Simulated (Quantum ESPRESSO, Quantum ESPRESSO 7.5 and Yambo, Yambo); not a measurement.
**TlBr (Pm-3m): G0W0 with Yambo, start to end**

Wanted: ground state, empty states, screening and self-energy for TlBr (Pm-3m).

Method: PBE and many-body steps on it, plane waves, in Quantum ESPRESSO 7.5 and Yambo 5.3.0.

Most raw output is cut from this account.

**1. The starting structure**

The structure is cubic, space group Pm-3m (No. 221). Conventional cell: a = 3.980 Å, b = 3.980 Å, c = 3.980 Å, α = 90.00°, β = 90.00°, γ = 90.00°. Tl has 8 Br at 3.45 Å nearest. Nearest to Br lie 8 Tl at 3.45 Å. Farther neighbours and most contacts between anions are not listed.

The cell and positions come from the Crystallography Open Database and are kept as given unless a step says otherwise. Spin-orbit coupling is left out unless a step names it.

**2. Ground state**

This step: Quantum ESPRESSO 7.5; DFT, PBE, plane waves, norm-conserving pseudopotentials.

The ground-state density comes first.

File pw.in:

```
&control
  calculation = 'scf'
  prefix = 'x'
  outdir = 'o'
  pseudo_dir = 'pseudo'
/
&system
  ibrav = 0
  nat = 2
  ntyp = 2
  ecutwfc = 76.0
  nbnd = 24
  force_symmorphic = .true.
/
&electrons
  conv_thr = 1e-10
  electron_maxstep = 80
  mixing_beta = 0.5
/
ATOMIC_SPECIES
  Tl 204.38 Tl.upf
  Br 79.904 Br.upf
CELL_PARAMETERS angstrom
  3.9800000000 0.0000000000 0.0000000000
  0.0000000000 3.9800000000 0.0000000000
  0.0000000000 0.0000000000 3.9800000000
ATOMIC_POSITIONS crystal
  Tl 0.0000000000 0.0000000000 0.0000000000
  Br 0.5000000000 0.5000000000 0.5000000000
K_POINTS automatic
  6 6 6 0 0 0
```

On the command line:

```console
$ OMP_NUM_THREADS=1 mpirun -n 4 pw.x -nk 4 -in pw.in > pw.out
```

Elapsed: 6.8 s, on 4 MPI ranks of Intel Xeon 6975P-C (Granite Rapids), shared host; peak memory 0.33 GiB; 26 s of CPU time.

This step gave:

```
total energy               : -8884.3762 eV
gap                        : 1.864 eV
k of the valence top       : 0, 0, -0.5
k of the conduction bottom : 0, 0, -0.5
least direct gap           : 1.864 eV
```

The gap is direct, at (0.000, 0.000, -0.500).

**3. Bands along the symmetry lines**

The cheap functional maps the bands first; the places of the edges decide which points the dearer methods must see.

File pw.in:

```
&control
  calculation = 'bands'
  prefix = 'x'
  outdir = 'o'
  pseudo_dir = 'pseudo'
/
&system
  ibrav = 0
  nat = 2
  ntyp = 2
  ecutwfc = 76.0
  nbnd = 25
  force_symmorphic = .true.
/
&electrons
  conv_thr = 1e-9
  electron_maxstep = 80
  diago_full_acc = .true.
  diago_thr_init = 5e-6
/
ATOMIC_SPECIES
  Tl 204.38 Tl.upf
  Br 79.904 Br.upf
CELL_PARAMETERS angstrom
  3.9800000000 0.0000000000 0.0000000000
  0.0000000000 3.9800000000 0.0000000000
  0.0000000000 0.0000000000 3.9800000000
ATOMIC_POSITIONS crystal
  Tl 0.0000000000 0.0000000000 0.0000000000
  Br 0.5000000000 0.5000000000 0.5000000000
K_POINTS crystal
  50
  0.00000000 0.00000000 0.00000000 1
  0.00000000 0.06250000 0.00000000 1
  0.00000000 0.12500000 0.00000000 1
  0.00000000 0.18750000 0.00000000 1
  0.00000000 0.25000000 0.00000000 1
  0.00000000 0.31250000 0.00000000 1
  0.00000000 0.37500000 0.00000000 1
  0.00000000 0.43750000 0.00000000 1
  0.00000000 0.50000000 0.00000000 1
  0.06250000 0.50000000 0.00000000 1
  0.12500000 0.50000000 0.00000000 1
  0.18750000 0.50000000 0.00000000 1
  0.25000000 0.50000000 0.00000000 1
  0.31250000 0.50000000 0.00000000 1
  0.37500000 0.50000000 0.00000000 1
  0.43750000 0.50000000 0.00000000 1
  0.50000000 0.50000000 0.00000000 1
  0.43750000 0.43750000 0.00000000 1
  0.37500000 0.37500000 0.00000000 1
  0.31250000 0.31250000 0.00000000 1
  0.25000000 0.25000000 0.00000000 1
  0.18750000 0.18750000 0.00000000 1
  0.12500000 0.12500000 0.00000000 1
  0.06250000 0.06250000 0.00000000 1
  0.00000000 0.00000000 0.00000000 1
  0.06250000 0.06250000 0.06250000 1
  0.12500000 0.12500000 0.12500000 1
  0.18750000 0.18750000 0.18750000 1
  0.25000000 0.25000000 0.25000000 1
  0.31250000 0.31250000 0.31250000 1
  0.37500000 0.37500000 0.37500000 1
  0.43750000 0.43750000 0.43750000 1
  0.50000000 0.50000000 0.50000000 1
  0.43750000 0.50000000 0.43750000 1
  0.37500000 0.50000000 0.37500000 1
  0.31250000 0.50000000 0.31250000 1
  0.25000000 0.50000000 0.25000000 1
  0.18750000 0.50000000 0.18750000 1
  0.12500000 0.50000000 0.12500000 1
  0.06250000 0.50000000 0.06250000 1
  0.00000000 0.50000000 0.00000000 1
  0.50000000 0.50000000 0.50000000 1
  0.50000000 0.50000000 0.43750000 1
  0.50000000 0.50000000 0.37500000 1
  0.50000000 0.50000000 0.31250000 1
  0.50000000 0.50000000 0.25000000 1
  0.50000000 0.50000000 0.18750000 1
  0.50000000 0.50000000 0.12500000 1
  0.50000000 0.50000000 0.06250000 1
  0.50000000 0.50000000 0.00000000 1
```

It took 3.9 s on 4 MPI ranks; peak memory 0.28 GiB; 15 s of CPU time.

This step gave:

```
gap                        : 1.864 eV
k of the valence top       : 0, 0.5, 0
k of the conduction bottom : 0, 0.5, 0
least direct gap           : 1.864 eV
```

The gap is 1.864 eV, as in the run before at this level.

The electronic bands at the labelled points (eV, zero at the top of the highest filled band):

```
    point  band 16  band 17  band 18  band 19  band 20  band 21  band 22  band 23
        Γ    -4.65    -1.30    -1.30    -1.30     7.02     7.02     7.23     7.23
  halfway    -5.10    -1.06    -1.06    -0.92     4.08     6.49     6.49     7.40
        X    -5.53    -0.80    -0.80     0.00     1.86     5.77     5.77     8.02
  halfway    -5.00    -2.09    -1.12    -0.76     3.40     5.12     6.40     8.68
        M    -3.75    -2.92    -2.92    -0.72     4.87     4.87     7.39     7.70
  halfway    -4.98    -2.18    -0.92    -0.37     3.63     5.45     6.50     8.65
        Γ    -4.65    -1.30    -1.30    -1.30     7.02     7.02     7.23     7.23
  halfway    -4.73    -1.84    -1.84    -0.57     4.46     4.46     4.92     9.99
        R    -2.75    -1.92    -1.92    -1.92     2.15     2.15     2.15    12.81
  halfway    -4.47    -2.06    -1.43    -1.39     3.49     3.65     5.83     9.77
        X    -5.53    -0.80    -0.80     0.00     1.86     5.77     5.77     8.02
jump to R    -2.75    -1.92    -1.92    -1.92     2.15     2.15     2.15    12.81
  halfway    -3.34    -2.49    -2.49    -1.38     3.42     3.42     4.13     9.71
        M    -3.75    -2.92    -2.92    -0.72     4.87     4.87     7.39     7.70
```

**4. Empty states on the mesh, 4×4×4 mesh, 111 bands**

The sums over transitions need many empty states on a uniform mesh; this step solves for them.

File pw.in:

```
&control
  calculation = 'nscf'
  prefix = 'x'
  outdir = 'o'
  pseudo_dir = 'pseudo'
/
&system
  ibrav = 0
  nat = 2
  ntyp = 2
  ecutwfc = 76.0
  nbnd = 111
  force_symmorphic = .true.
/
&electrons
  conv_thr = 1e-9
  electron_maxstep = 80
  diago_full_acc = .true.
  diago_thr_init = 5e-6
/
ATOMIC_SPECIES
  Tl 204.38 Tl.upf
  Br 79.904 Br.upf
CELL_PARAMETERS angstrom
  3.9800000000 0.0000000000 0.0000000000
  0.0000000000 3.9800000000 0.0000000000
  0.0000000000 0.0000000000 3.9800000000
ATOMIC_POSITIONS crystal
  Tl 0.0000000000 0.0000000000 0.0000000000
  Br 0.5000000000 0.5000000000 0.5000000000
K_POINTS automatic
  4 4 4 0 0 0
```

Run time: 6.6 s. Hardware: 4 MPI ranks; peak memory 0.42 GiB.

Numbers from this step:

| Item | Value |
| --- | --- |
| gap | 1.864 eV |
| k of the valence top | 0, 0, -0.5 |
| k of the conduction bottom | 0, 0, -0.5 |
| least direct gap | 1.864 eV |
| k points computed | 10 |
| lowest point of the top converged band, above the valence top | 67.5751 eV |

On this mesh the gap is 1.864 eV.

**5. Conversion and set-up**

This step: Yambo 5.3.0; conversion and set-up on PBE, plane waves, norm-conserving pseudopotentials.

The states are converted to the many-body program's format and the q mesh is built.

On the command line:

```console
$ (cd o/x.save; p2y > p2y.log; mv SAVE ../..); yambo > setup.log
```

**6. Screening and self-energy, 4×4×4 mesh, 111 bands, screening to 149.7 eV**

G0W0 replaces the xc potential by the self-energy, built once from these orbitals. Only a window of levels is corrected, while the sums run over the empty bands that the input names.

This step: G0W0 on PBE, plane waves, norm-conserving pseudopotentials.

File gw1.in:

```
HF_and_locXC
gw0
dyson
ppa
em1d
rim_cut
RandQpts= 1000000
RandGvec= 1 RL
EXXRLvcs= 76 Ry
VXCRLvcs= 304 Ry
Chimod= "HARTREE"
% BndsRnXp
 1 | 111 |
%
NGsBlkXp= 11 Ry
% LongDrXp
 1 | 1 | 1 |
%
% GbndRnge
 1 | 111 |
%
DysSolver= "n"
ExtendOut
PPAPntXp= 27.21138 eV
% QPkrange
 1 | 10 | 11 | 23 |
%
```

On the command line:

```console
$ OMP_NUM_THREADS=1 mpirun -n 4 yambo -F gw1.in -J gw1 -C gw1 > gw1.log
```

This step gave:

| Quantity | Value |
| --- | --- |
| G0W0 gap on the mesh | 3.395 eV |
| starting gap on the mesh | 1.864 eV |
| k of the valence top | 0, 0, -0.5 |
| k of the conduction bottom | 0, 0, -0.5 |
| least direct G0W0 gap on the computed points | 3.395 eV |
| Z at the valence top | 0.8095 |
| Z at the conduction bottom | 0.8334 |

The gap on the mesh goes from 1.86 eV to 3.39 eV, a correction of +1.53 eV.

Limits: finite bands, cutoff and mesh; no spin-orbit coupling; coarse k mesh. v1 is the top filled band, c1 the lowest empty one. The levels before and after the correction (eV, zero at the valence-band top of each column):

```
           conduction bottom  valence top
Kohn-Sham               1.86         0.00
     G0W0               3.39         0.00
```

```
                      level  energy (eV)
Kohn-Sham     (0 0 -0.5) v4       -5.533
Kohn-Sham  (0 0 -0.5) v3-v2       -0.801
Kohn-Sham     (0 0 -0.5) v1        0.000
Kohn-Sham     (0 0 -0.5) c1        1.864
Kohn-Sham  (0 0 -0.5) c2-c3        5.773
Kohn-Sham     (0 0 -0.5) c4        8.021
     G0W0     (0 0 -0.5) v4       -5.629
     G0W0  (0 0 -0.5) v3-v2       -1.141
     G0W0     (0 0 -0.5) v1        0.000
     G0W0     (0 0 -0.5) c1        3.395
     G0W0  (0 0 -0.5) c2-c3        7.754
     G0W0     (0 0 -0.5) c4        9.776
```

**7. Where the time went**

Times are wall times on the hardware named with each run, good to a factor of about two.

```
                          step     time  memory (GiB)
                  ground state    6.8 s          0.33
bands along the symmetry lines    3.9 s          0.28
      empty states on the mesh    6.6 s          0.42
```

**8. Results**

```
PBE gap              : 1.86 eV, direct
G0W0 gap on the mesh : 3.39 eV
GW settings          : 4×4×4 mesh, 111 bands, screening to 149.7 eV, Godby-Needs plasmon pole
known limits         : not at the basis limit; no spin-orbit coupling; coarse k mesh
```

**Reading.** G0W0 moves the gap on the mesh from 1.86 eV to 3.39 eV (+1.53 eV), with Z of 0.81 and 0.83 at the edges. The dearest step here is «screening and self-energy». Bands and cutoff are finite, so the gap is not at the basis limit. The miss can reach some tenths of an eV and take either sign; the mesh is an error of its own. The 4×4×4 mesh is coarse for this cell, which bears on the long-range parts of exchange and screening. Where an edge is built on 6p states of lead, bismuth or thallium, scalar-relativistic gaps usually stand too wide, by a few tenths to over one eV. The many-body steps are scalar-relativistic: spin-orbit coupling is not in them.

[Paths, hosts, dates, memory and timing lines, banners, echoed tables and standing remarks are left out of the program output.]

[Logs are printed without paths, hosts, clocks, repeated set-up lines and the standing remarks that a program may print on its own settings, such as how far it seeks lower states.]

[Runs of the session that timed out or met a known fault of the program may be left out.]

[Hosts, paths, dates, database ids (printed as entryN), source tags and the programs' standing remarks are cut or masked in the printed files.]
